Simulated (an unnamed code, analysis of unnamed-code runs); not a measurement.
# H_O in SiO2 (P3_221): charge-transition levels and formation energies

Charge states of H_O in SiO2 (P3_221), set against the band edges. Model: a cell of 72 host atoms with 1 O taken out and 1 H put in.

Method: place-levels on PBE runs: charge-transition levels and formation energies with image-charge correction and potential alignment at the atomic sites; PAW set soft_1, in the unnamed code.

## 1. The starting structure

The cell holds 72 atoms: 24 Si, 47 O and 1 H. Its edges and angles: a = 10.042 Å, b = 10.042 Å, c = 11.019 Å, α = 90.0°, β = 90.0°, γ = 120.0°. It derives from SiO2 (space group P3_221). Nearest the centre at fractional (0.293, 0.421, 0.436): H5 at 0.00 Å, Si11 at 1.63 Å, Si21 at 1.63 Å, O17 at 2.63 Å, O27 at 2.65 Å, O25 at 2.65 Å, O7 at 2.65 Å, O4 at 2.68 Å.

Screening for the image-charge correction: ε∞ = (2.49, 2.49, 2.52), ε0 = (4.63, 4.63, 4.85), from a response run on this crystal (DFPT, PBEsol) at that run's own cell.

The cell's shortest repeat is 10.0 Å.

## 2. Charge states

Levels follow from differences of total energies between charge states, each relaxed by itself.

Each atom starts 0.05 Å or so off its site in a random direction. Forces are taken at the zone centre alone. The cell holds 1 electron fewer than the neutral one, with a uniform background that keeps it neutral on the whole.

The sampling was tested on the host first: at the k-points planned (1x1x1 Gamma-centred) its energy lies 0.001 eV an atom from the dense-mesh value, under the bound of 0.02 eV set for this test; that bounds the host's error, not the defect's.

One state's input; the others differ in charge, spin, start and seed, and in occupations where the table says so.

Input file qp1.relax_smeared/input.yaml:

```yaml
crystal:
  lattice:
    - [10.04163817, 0.0, 0.0]
    - [-5.02081909, 8.69631375, 0.0]
    - [0.0, 0.0, 11.01854852]
  atoms:
    - { symbol: Si, position: [0.0, 0.23823734, 0.16666667] }
    - { symbol: Si, position: [0.26176266, 0.26176266, 0.0] }
[... 1 atom line left out ...]
    - { symbol: O, position: [0.07929005, 0.3720686, 0.26942524] }
    - { symbol: H, position: [0.29277855, 0.42070995, 0.43609191] }
[... 1 atom line left out ...]
    - { symbol: O, position: [0.20722145, 0.1279314, 0.39724142] }
[... 2 atom lines left out ...]
    - { symbol: Si, position: [0.0, 0.23823734, 0.66666667] }
    - { symbol: Si, position: [0.26176266, 0.26176266, 0.5] }
[... 3 atom lines left out ...]
    - { symbol: O, position: [0.1279314, 0.20722145, 0.60275858] }
[... 1 atom line left out ...]
    - { symbol: O, position: [0.42070995, 0.29277855, 0.56390809] }
[... 3 atom lines left out ...]
    - { symbol: Si, position: [0.23823734, 0.5, 0.33333333] }
[... 3 atom lines left out ...]
    - { symbol: O, position: [0.20722145, 0.6279314, 0.39724142] }
[... 1 atom line left out ...]
    - { symbol: O, position: [0.3720686, 0.57929005, 0.23057476] }
[... 1 atom line left out ...]
    - { symbol: Si, position: [0.26176266, 0.76176266, 0.5] }
[... 5 atom lines left out ...]
    - { symbol: O, position: [0.42070995, 0.79277855, 0.56390809] }
    - { symbol: O, position: [0.3720686, 0.57929005, 0.73057476] }
[... 3 atom lines left out ...]
    - { symbol: O, position: [0.57929005, 0.3720686, 0.26942524] }
[... 12 atom lines left out ...]
    - { symbol: O, position: [0.92070995, 0.29277855, 0.56390809] }
[... 1 atom line left out ...]
    - { symbol: Si, position: [0.5, 0.73823734, 0.16666667] }
[... 5 atom lines left out ...]
    - { symbol: O, position: [0.70722145, 0.6279314, 0.39724142] }
[... 2 atom lines left out ...]
    - { symbol: Si, position: [0.5, 0.73823734, 0.66666667] }
[... 4 atom lines left out ...]
    - { symbol: O, position: [0.6279314, 0.70722145, 0.60275858] }
[... 2 atom lines left out ...]
    - { symbol: O, position: [0.8720686, 0.57929005, 0.73057476] }
  host:
    repeats: [2, 2, 2]
    atoms:
      - { symbol: Si, position: [0.0, 0.47647467, 0.33333333] }
      - { symbol: Si, position: [0.52352533, 0.52352533, 0.0] }
      # ... 7 more atoms of the perfect host
total_charge: 1
basis:
  ecutwfc: 420
  xc_grid: 2
hamiltonian:
  xc: pbe
  pseudopotentials: { kind: paw, paw: { folder: soft_1 } }
kpoints:
  mp_grid: { grid: [1, 1, 1] }
scf:
  occupations: { method: fermi_dirac, width: 0.01 }
  max_iter: 100
output:
  forces: true
  charged_corrections:
    epsilon: [2.49, 2.49, 2.52]
    static_epsilon: [4.63, 4.63, 4.85]
    defect_position: [0.292779, 0.42071, 0.436092]
relax:
  f_tol: 0.01
  max_steps: 80
  random_displacement: { amplitude: 0.05, seed: 2070 }
checkpoint:
  write: "../qp1.relax_smeared.run"
  compress: false
  write_wavefunctions: true
  write_every: 100000
```

Command:

```console
> dft run input.yaml --threads 4 --pin off --max-ram 7536MiB --backend cpu --events-out ev --progress --plain --runs-dir out
```

The run of this state that the levels use, under PBE:

Input file qp1.point/input.yaml:

```yaml
crystal:
  checkpoint: "../qp1.relax_smeared.run"
  host: checkpoint
total_charge: 1
basis:
  ecutwfc: 420
  xc_grid: 2
hamiltonian:
  xc: pbe
  pseudopotentials: { kind: paw, paw: { folder: soft_1 } }
kpoints:
  mp_grid: { grid: [1, 1, 1] }
scf:
  occupations: { method: fermi_dirac, width: 0.01 }
  max_iter: 100
output:
  forces: true
  eigenvalues: true
  charged_corrections:
    epsilon: [2.49, 2.49, 2.52]
    static_epsilon: [4.63, 4.63, 4.85]
    defect_position: [0.292779, 0.42071, 0.436092]
  eigenstates: { localisation: true }
  populations: true
  band_densities: [{ bands: [v1, v1] }, { bands: [c1, c1] }]
  write_density: true
  write_potential: true
  volumetric_format: npy
checkpoint:
  read: "../qp1.relax_smeared.run"
  write: "../qp1.point.run"
  compress: false
  write_wavefunctions: false
  write_every: 100000
```

Relaxations under PBE at the zone centre alone; times on 4 threads of Arm Neoverse V1, shared host:

```csv
charge,moment (μB),occupations,outcome,steps,largest displacement against the far atoms (Å),time
0,1,fermi-dirac,converged,11,0.29,1.9 min
+1,0,fermi-dirac,converged,9,0.29,48 s
```

Single points under PBE at the zone centre alone; times on 4 threads of Arm Neoverse V1, shared host:

```csv
charge,moment (μB),occupations,outcome,time
0,1,fermi-dirac,converged,17 s
+1,0,fermi-dirac,converged,5.5 s
```

Distances (Å) from H5 to the nearest atoms after relaxation with PBE:

```csv
charge,moment (μB),1.,2.,3.,4.,5.,6.
0,1,Si 1.51,Si 2.09,O 2.51,O 2.56,O 2.57,O 2.95
+1,0,Si 1.66,Si 1.69,O 2.53,O 2.54,O 2.56,O 2.56
```

## 3. Placing the levels, PBE

A charged cell interacts with its images and the background, and its potential has another zero than the host's. place-levels removes the first by a point-charge model, screened by the static dielectric constant since the ions have relaxed around the charge, and the second by comparing potentials at atoms far from the defect.

The host is a run of the defect-free crystal in the same cutoffs, grids and k-points, so that basis and sampling errors cancel in part in the differences. Its band edges come from a run of the primitive cell that searches the zone for them. The host is run in a cell of 18 atoms on a matching mesh. Chemical potentials are energies per atom of O (O2 molecule) and H (H2 molecule), run with the same functional and cutoff.

Input file levels.point.yaml:

```yaml
host:
  run: host.point.run
  levels_from: { run: edges.point.run }
states: [q0_M1.point.run, qp1.point.run]
geometry_from:
  q0_M1.point.run: q0_M1.relax_smeared.run
  qp1.point.run: qp1.relax_smeared.run
  host.point.run: host.relax.run
chemical_potentials:
  O:
    energy: -564.975157
    dataset: <sha256 of the dataset>
  H:
    energy: -15.871965
    dataset: "<sha256 of the dataset>"
epsilon: [2.49, 2.49, 2.52]
static_epsilon: [4.63, 4.63, 4.85]
vertical:
  - { from: qp1.point.run, to: qp1.point_neutral.run }
```

Command:

```console
> dft place-levels levels.point.yaml -- --threads 4 --pin off --max-ram 7536MiB
```

Numbers of over 12 decimals in the logs are rounded to 6 here.

The program printed:

```text
[... repeated set-up lines and file paths are left out, and long positions are rounded to six places ...]
(+1/0) 3.577 eV above the valence edge, 2.107 eV under the conduction edge
formation energy of charge +1: +2.965 eV with the Fermi level at the valence edge
formation energy of charge 0: +6.542 eV with the Fermi level at the valence edge
vertical +1 to 0: no energy, since no alignment is typed
  the change from vertical[0].from (qp1.point.run) to vertical[0].to (qp1.point_neutral.run): by its potential at epsilon [2.49, 2.49, 2.52] it stands at 0.268 0.394 0.403, with an rms radius of about 2.3 Å (0.9 1.4 1.5 Å across the planes of the cell's [...]
  edges by pbe of host.levels_from (edges.point.run), its mesh sampled to repeats of 27.55 Å (the valence edge +0.013 eV and the conduction edge -0.000 eV from those of the host's own run), gap 5.684 eV; the host is sampled to repeats of 10.04 Å
  the defect's cells are sampled to repeats of 10.04 Å, like sampling
  charge +1: -42027.9764 eV with its correction of +0.325 eV, at epsilon [4.63, 4.63, 4.85], aligned at sites: -0.1154 eV, mean over 36 atomic sites at or beyond 5.02 Å from the defect at [0.2928, 0.4207, 0.4361], with +0.000070 for the charge's moments and [...]
  charge 0: +0.000 eV for its dipole among its images, +0.000 omitted
  of states[1] (qp1.point.run): its only k-point is the zone centre, where a defect's energies can be off by tenths of an eV or more: see "From the zone centre to a mesh" in the quickstart; [...]
  of states[0] (q0_M1.point.run): its only k-point is the zone centre, where a defect's energies can be off by tenths of an eV or more: see "From the zone centre to a mesh" in the quickstart; [...]
  of vertical[0].from (qp1.point.run): its only k-point is the zone centre, where a defect's energies can be off by tenths of an eV or more: see "From the zone centre to a mesh" in the quickstart; [...]
  vertical[0].to (qp1.point_neutral.run): levels filled in part (TS 0.004 eV): its energy is of no whole electron's
  of vertical[0].to (qp1.point_neutral.run): its only k-point is the zone centre, where a defect's energies can be off by tenths of an eV or more: see "From the zone centre to a mesh" in the quickstart; [...]
```

Elapsed: 0.23 s, on 4 threads of Arm Neoverse V1, shared host.

Levels between the charges placed, in eV above the valence top:

```csv
,gap (eV),(+1/0)
PBE,5.68,3.58
```

Corrections by state:

```csv
charge,moment (μB),image terms and alignment (eV),band filling (eV),ε used,"over the lowest of its charge, as the program ranks them, band filling apart (eV)"
+1,0.0,0.325,-,"principal values (4.63, 4.63, 4.85)",0.000
0,1.0,0.000,-,-,0.000
```

The charged structures listed were also run neutral, and place-levels reads from each pair, by the potential or the spins, how wide the charge is by which they differ; that can be the carrier of either run.

```csv
charge,rms radius (Å),spread where it is widest against the cell (Å),wide from (Å),reading
+1,2.3,1.45,1.51,narrow
```

The neutral runs of these pairs need not share the spin of the lowest neutral state, and very wide values only mean spread over the cell.

From the program's caveats on the states, each cut to its opening words:

- charge +1, 0 (1 μB): its only k-point is the zone centre, where a defect's energies can be off by tenths of an eV or more
- charge +1: its displacements don't fall off away from the defect: farther atoms stand 0.03 Å off the host's places
- charge 0 (1 μB): its displacements don't fall off away from the defect: farther atoms stand 0.033 Å off the host's places
- charge 0 (1 μB): flagged: stability check not made

Chemical potentials of the elements' reference phases, run alike. Formation energies (elemental references), with the Fermi level at the valence top and at the conduction bottom (gap 5.68 eV):

```csv
charge,at valence top (eV),at conduction bottom (eV),correction included (eV)
+1,2.96,8.65,0.33
0,6.54,6.54,0.00
```

(Fermi level (eV), lowest formation energy (eV)): (0.00, 2.96), (0.52, 3.48), (1.03, 4.00), (1.55, 4.51), (2.07, 5.03), (2.58, 5.55), (3.10, 6.07), (3.62, 6.54), (4.14, 6.54), (4.65, 6.54), (5.17, 6.54), (5.68, 6.54)

## 4. Results

| Quantity | Value |
| --- | --- |
| gap of the host | 5.68 eV (PBE) |
| level (plus 1/0) | 3.58 eV above the valence top |
| lowest of the charges placed, just above the valence top (0.02 eV) | +1 |
| lowest of the charges placed, just below the conduction bottom (0.02 eV) | 0 |
| lowest formation energy at mid-gap of the charges run, elemental references | 5.81 eV |

**Reading.** Of the charges placed (0 and +1), the lowest changes at 3.58 eV (+1/0) above the valence top, in a gap of 5.68 eV. Charges above +1 and below 0 were not placed, so these runs say nothing of levels that involve them. States placed: +1 at 0 μB; 0 at 1 μB. Other spin states or structures, where not listed, weren't placed. H is taken at its element; compounds, which aren't counted here, bound the chemical potentials and would shift these formation energies. Limits: sampling at the zone centre alone can move energies of charged and open-shell states by tenths of an eV or more in cells of this size; PBE makes the gap too small and tends to spread out bound carriers; where a gas molecule sets a chemical potential or the host's formation energy, its binding is uncorrected.

[Logs are printed without paths, hosts, clocks, repeated set-up lines and the standing remarks that a program may print on its own settings, such as how far it seeks lower states.]

[Hosts, paths, dates, database ids (printed as entryN), source tags and the programs' standing remarks are cut or masked in the printed files.]

[Where a table of states has a column of steps, it counts the stored structures, which are thinned; the runs took as many ionic steps or more.]

[A defect's name tells the site on which it was built; relaxed atoms can leave that site.]

[For some hosts the program warned that the k-mesh of the response run may be too coarse for force constants and the static dielectric constant; such warnings are not shown here.]
